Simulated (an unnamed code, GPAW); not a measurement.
# Dielectric function and optical constants of Sn2SO (model structure), part 2 of 3

Aim: the dielectric function of Sn2SO (model structure), and the optical constants that follow from it. The cell was made here by substitution or stacking, whether or not such a phase is known. It was built so: 1 of the 2 S atoms of the cell replaced by O in the Cmcm structure of SnS. The cell is first relaxed with the unnamed code.

GPAW 26.7.0; DFT, PBE, plane-wave PAW (GPAW data sets), scalar-relativistic, RPA, optical limit.

So far: The structure; Relaxation.

## Step 3: Ground state

The self-consistent density comes first; it also tells whether there is a gap, which decides the occupations and the need for a Drude term.

This step: DFT, PBE, plane-wave PAW (GPAW data sets), scalar-relativistic, ground state (GPAW 26.7.0).

gs.py reads:

```python
from ase import Atoms
from ase.dft.bandgap import bandgap
from gpaw import GPAW, PW, FermiDirac

atoms = Atoms(['Sn', 'Sn', 'S', 'O'],
              cell=[[1.94941907, -5.64632390, 0.00000000],
                    [1.94941907, 5.64632390, 0.00000000],
                    [0.00000000, 0.00000000, 3.91232150]],
              scaled_positions=[[0.14390811, 0.85609189, 0.75000000],
                                [0.87754745, 0.12245255, 0.25000000],
                                [0.64845033, 0.35154967, 0.25000000],
                                [0.33009411, 0.66990589, 0.75000000]],
              pbc=[True, True, True])
atoms.calc = GPAW(mode=PW(500), xc='PBE', kpts={'size': (6, 6, 6), 'gamma': True},
                  occupations=FermiDirac(0.05), maxiter=150, txt='gs.txt')
print('energy (eV)', atoms.get_potential_energy())
print('Fermi level (eV)', atoms.calc.get_fermi_level())
print('valence electrons', atoms.calc.get_number_of_electrons())
print('gap (eV)', bandgap(atoms.calc, output=None)[0])
print('direct gap (eV)', bandgap(atoms.calc, direct=True, output=None)[0])
atoms.calc.write('gs.gpw')
```

Run with:

```bash
OMP_NUM_THREADS=1 python gs.py
```

Numbers of over 12 decimals in the logs are rounded to 6 here.

What it wrote:

```text
__  _  _
 | _ |_)|_||  |
 |__||  | ||/\| - 26.7.0

Versions:
  Python: 3.12.14
  ASE:    3.29.0
  Numpy:  2.5.5
  Scipy:  1.18.1
  Libxc:  7.0.0

Input parameters:
  mode=PW(ecut=500.0),
  kpts=MonkhorstPack(size=(6, 6, 6), gamma=True),
  maxiter=150,
  occupations=Occupations(name='fermi-dirac', width=0.05, fixmagmom=False),
  xc=XC(name='PBE')

Diagonalizing LCAO Hamiltonian
Converting LCAO to pw mode

             Sn
           O

         S
       Sn

Atoms  # Å, Bohr magnetons
|   | symbol |        x |         y |        z |    initial magnetic moments |
| 0 |     Sn | 1.949419 |  4.021220 | 2.934241 | ( 0.0000,  0.0000,  0.0000) |
| 1 |     Sn | 1.949419 | -4.263510 | 0.978080 | ( 0.0000,  0.0000,  0.0000) |
| 2 |      S | 1.949419 | -1.676397 | 0.978080 | ( 0.0000,  0.0000,  0.0000) |
| 3 |      O | 1.949419 |  1.918687 | 2.934241 | ( 0.0000,  0.0000,  0.0000) |

Unit cell  # Å
| periodic |        x |         y |        z |  lengths |     angles |
|      yes | 1.949419 | -5.646324 | 0.000000 | 5.973375 |  90.000000 |
|      yes | 1.949419 |  5.646324 | 0.000000 | 5.973375 |  90.000000 |
|      yes | 0.000000 |  0.000000 | 3.912322 | 3.912322 | 141.905066 |

Number of symmetries: 2
Symmetry operations  # r_c * U_cc + t_c -> r_c
|   | kind |            matrix            |
| 0 |  E   |  1, 0, 0,  0, 1, 0,  0, 0, 1 |
| 1 |  σ   |  0,-1, 0, -1, 0, 0,  0, 0, 1 |

BZ-sampling:
  Number of BZ points: 216
  Number of IBZ points: 68

  Monkhorst-Pack size: [6, 6, 6]
  Monkhorst-Pack shift: [0.083333, 0.083333, 0.083333]

K-points  # in reciprocal-cell coordinates
|     |                                coordinates |     weight |
|   0 | (  0.00000000,   0.00000000,   0.00000000) | 0.00462963 |
|   1 | (  0.00000000,   0.00000000,   0.16666667) | 0.00925926 |
|   2 | (  0.00000000,   0.00000000,   0.33333333) | 0.00925926 |
|   3 | (  0.00000000,   0.00000000,   0.50000000) | 0.00462963 |
|   4 | (  0.16666667,  -0.16666667,  -0.33333333) | 0.00925926 |
|   5 | (  0.16666667,  -0.16666667,  -0.16666667) | 0.00925926 |
|   6 | (  0.16666667,  -0.16666667,   0.00000000) | 0.00925926 |
|   7 | (  0.16666667,  -0.16666667,   0.16666667) | 0.00925926 |
|   8 | (  0.16666667,  -0.16666667,   0.33333333) | 0.00925926 |
|   9 | (  0.16666667,  -0.16666667,   0.50000000) | 0.00925926 |
| ... |                                            |            |
|  67 | (  0.50000000,   0.50000000,   0.50000000) | 0.00462963 |

Plane wave coefficients: 2217
Cutoff: 500.0 eV

Spin-components: 1 (collinear spins)
Bands:           26
Projectors:      22
Spin-degeneracy: 2
Datatype:        complex128

Parallelization:
  kpt:    1
  domain: 1
  band:   1

Density:
  Valence electrons: 40.0
  Components: 1
  Grid points: [32 32 21]
  Charge: 0.0  # |e|

Potential:
  Grid points: [32 32 21]

species:
  Sn:
    name:    Tin
    id:
    Z:       50.0
    valence: 14
    core:    36
    charge:  0.0  # [|e|]
    compensation charges:
      type: gauss
      rc: 0.38  # [Å]
      lmax: 2
    cutoffs:
      filter: 2.23  # [Å]
      core: 2.35  # [Å]
    projectors
    | kind |    occ | energy [eV] | rcut [Å] |
    |   5s |  2.000 |     -10.538 |    1.201 |
    |   5p |  2.000 |      -3.696 |    1.270 |
    |   4d | 10.000 |     -25.845 |    1.185 |
    |    s |        |      16.674 |    1.201 |
    |    p |        |      23.515 |    1.270 |
    |    d |        |       1.367 |    1.185 |

    Using partial waves for Sn as LCAO basis

  S:
    name:    Sulfur
    id:
    Z:       16.0
    valence: 6
    core:    10
    charge:  0.0  # [|e|]
    compensation charges:
      type: gauss
      rc: 0.24  # [Å]
      lmax: 2
    cutoffs:
      filter: 1.77  # [Å]
      core: 1.66  # [Å]
    projectors
    | kind |    occ | energy [eV] | rcut [Å] |
    |   3s |  2.000 |     -17.254 |    0.974 |
    |   3p |  4.000 |      -7.008 |    0.979 |
    |    s |        |       9.957 |    0.974 |
    |    p |        |      20.203 |    0.979 |
    |    d |        |       0.000 |    0.900 |

    Using partial waves for S as LCAO basis

  O:
    name:    Oxygen
    id:
    Z:       8.0
    valence: 6
    core:    2
    charge:  0.0  # [|e|]
    compensation charges:
      type: gauss
      rc: 0.21  # [Å]
      lmax: 2
    cutoffs:
      filter: 1.17  # [Å]
      core: 0.83  # [Å]
    projectors
    | kind |    occ | energy [eV] | rcut [Å] |
    |   2s |  2.000 |     -23.961 |    0.688 |
    |   2p |  4.000 |      -9.029 |    0.598 |
    |    s |        |       3.251 |    0.688 |
    |    p |        |      18.182 |    0.598 |
    |    d |        |       0.000 |    0.619 |

    Using partial waves for O as LCAO basis

Reference energy: -348919.858813  # eV

eigensolver:
  PPCG
  Converge bands: occupied
  niter=2

density mixing:
  MSR1-Mixer
  Pratt-step length: 0.05
  Maximum mixing coefficient: 0.75
  Old densities: 10
  SVD Regularization: 0.005
  Good broyden scale: 1.0
  Trust region scale: 1.0
  Backstep threshold: 4.0
  History deletion threshold: 6.0
  Fourier metric: weight=20.0, sigma=0.015

occupation numbers:
  Fermi-Dirac:
    width: 0.0500  # eV

poisson solver:
  ecut: 4000.0  # eV

xc functional:
  name: PBE with 2 nearest neighbor stencil

convergence criteria:
- Maximum [total energy] change in last 3 cyles: 0.0005 eV / valence electron
- Maximum integral of absolute [dens]ity change: 0.0001 electrons / valence electron
- Maximum integral of absolute [eigenst]ate change: 4e-08 eV^2 / valence electron
maximum number of iterations: 150

SCF iterations
|iter     |      energy | eigst |  dens |
|iter:   1||  -21.551726 | +0.04 |       |
|iter:   2||  -20.815946 | -1.48 | -1.10 |
|iter:   3||  -19.403909 | -0.97 | -1.15 |
|iter:   4||  -19.366202 | -2.23 | -1.58 |
|iter:   5||  -19.354499 | -2.83 | -1.78 |
|iter:   6||  -19.353110c| -3.54 | -2.17 |
|iter:   7||  -19.353307c| -4.77 | -2.83 |
|iter:   8||  -19.353340c| -5.51 | -3.27 |
|iter:   9||  -19.353341c| -6.73 | -3.91 |
|iter:  10||  -19.353341c| -7.94c| -4.56c|

Converged in 10 steps
Energy contributions relative to reference atoms: (reference = -348919.858813)

Energy contributions:
  Kinetic:          22.871113
  Coulomb:         -23.015537
  Zero:              0.037549
  External:          0.000000
  Xc:              -19.245417
  Entropy:          -0.002098
  Spinorbit:         0.000000
  ----------------------------
  Free energy:     -19.354390
  Extrapolated:    -19.353341

dipole moment: (0.000005, -4.119060, -1.319198)  # |e|*Ang

Fermi level: 6.201
Eigenvalues  # (at kpt = [0.000, 0.000, 0.000])
| band index |      eig [eV] | occ [0-2] |
|          0 |       -15.859 |     2.000 |
|        ... |               |           |
|         12 |        -0.701 |     2.000 |
|         13 |         0.563 |     2.000 |
|         14 |         0.867 |     2.000 |
|         15 |         1.920 |     2.000 |
|         16 |         2.112 |     2.000 |
|         17 |         3.439 |     2.000 |
|         18 |         3.626 |     2.000 |
|         19 |         4.918 |     2.000 |
|         20 |         9.599 |     0.000 |
|         21 |         9.757 |     0.000 |
|         22 |        10.032 |     0.000 |
|         23 |        10.376 |     0.000 |
|         24 |        12.213 |     0.000 |
|         25 |        12.571 |     0.000 |

Gap: 0.144 eV
Transition (v -> c):
  (s=0, k=48, n=19, [0.50, 0.00, 0.00]) -> (s=0, k=63, n=20, [0.50, 0.33, 0.50])
Direct/indirect transitions are different
Direct gap: 0.636 eV
Transition at: (s=0, k=3, n=19, [0.00, 0.00, 0.50])

--- standard output ---
energy (eV) -19.353341
Fermi level (eV) 6.200910
valence electrons 40.0
gap (eV) 0.143932
direct gap (eV) 0.636154
```

This step gave:

- energy: -19.35 eV
- Fermi energy: 6.201 eV
- electrons: 40

The gap, 0.14 eV, is so small that the occupations stay smeared, and the carriers that the smearing makes get a Drude term.

## Step 4: Bands for the response

The response needs many more empty bands than the density does.

This step: DFT, PBE, plane-wave PAW (GPAW data sets), scalar-relativistic, bands at fixed density (GPAW 26.7.0).

nscf.py reads:

```python
from ase.dft.bandgap import bandgap
from gpaw import GPAW, FermiDirac

calc = GPAW('gs.gpw').fixed_density(kpts={'size': (10, 10, 8), 'gamma': True}, nbands=67, convergence={'bands': 61},
                                    occupations=FermiDirac(0.05), txt='nscf.txt')
print('gap (eV)', bandgap(calc, output=None)[0])
print('direct gap (eV)', bandgap(calc, direct=True, output=None)[0])
print('top band over the Fermi level (eV)', min(calc.get_eigenvalues(kpt=k)[60] for k in range(len(calc.get_ibz_k_points()))) - calc.get_fermi_level())
calc.write('full.gpw', mode='all')
```

Run with:

```bash
OMP_NUM_THREADS=1 python nscf.py
```

What it wrote:

```text
Diagonalizing LCAO Hamiltonian
Converting LCAO to pw mode
convergence criteria:
- Maximum integral of absolute [eigenst]ate change: 4e-08 eV^2 / valence electron
maximum number of iterations: 150

SCF iterations
|iter     |      energy | eigst |  dens |
|iter:   1||             | +3.49 |       |
|iter:   2||             | +2.25 |       |
|iter:   3||             | +1.14 |       |
|iter:   4||             | +0.00 |       |
|iter:   5||             | -0.80 |       |
|iter:   6||             | -1.56 |       |
|iter:   7||             | -2.21 |       |
|iter:   8||             | -2.92 |       |
|iter:   9||             | -3.57 |       |
|iter:  10||             | -4.28 |       |
|iter:  11||             | -4.92 |       |
|iter:  12||             | -5.61 |       |
|iter:  13||             | -6.25 |       |
|iter:  14||             | -6.71 |       |
|iter:  15||             | -7.13 |       |
|iter:  16||             | -7.41c|       |
SCF steps: 16
  __  _  _
 | _ |_)|_||  |
 |__||  | ||/\| - 26.7.0

Versions:
  Python: 3.12.14
  ASE:    3.29.0
  Numpy:  2.5.5
  Scipy:  1.18.1
  Libxc:  7.0.0

Input parameters:
  mode=PW(ecut=500.0),
  convergence={'bands': 61},
  gpts=array([32, 32, 21]),
  kpts=MonkhorstPack(size=(10, 10, 8), gamma=True),
  maxiter=150,
  nbands=67,
  occupations=Occupations(name='fermi-dirac', width=0.05, fixmagmom=False),
  parallel={},
  xc=XC(name='PBE')

--- standard output ---
gap (eV) 0.055760
direct gap (eV) 0.540445
top band over the Fermi level (eV) 27.229484
```

(Continued in part 3 of 3.)

[Machine, clock and banner lines and Python warnings are left out of the logs.]

[Logs are printed without paths, hosts, clocks, repeated set-up lines and the standing remarks that a program may print on its own settings, such as how far it seeks lower states.]

[Hosts, paths, dates, database ids (printed as entryN), source tags and the programs' standing remarks are cut or masked in the printed files.]
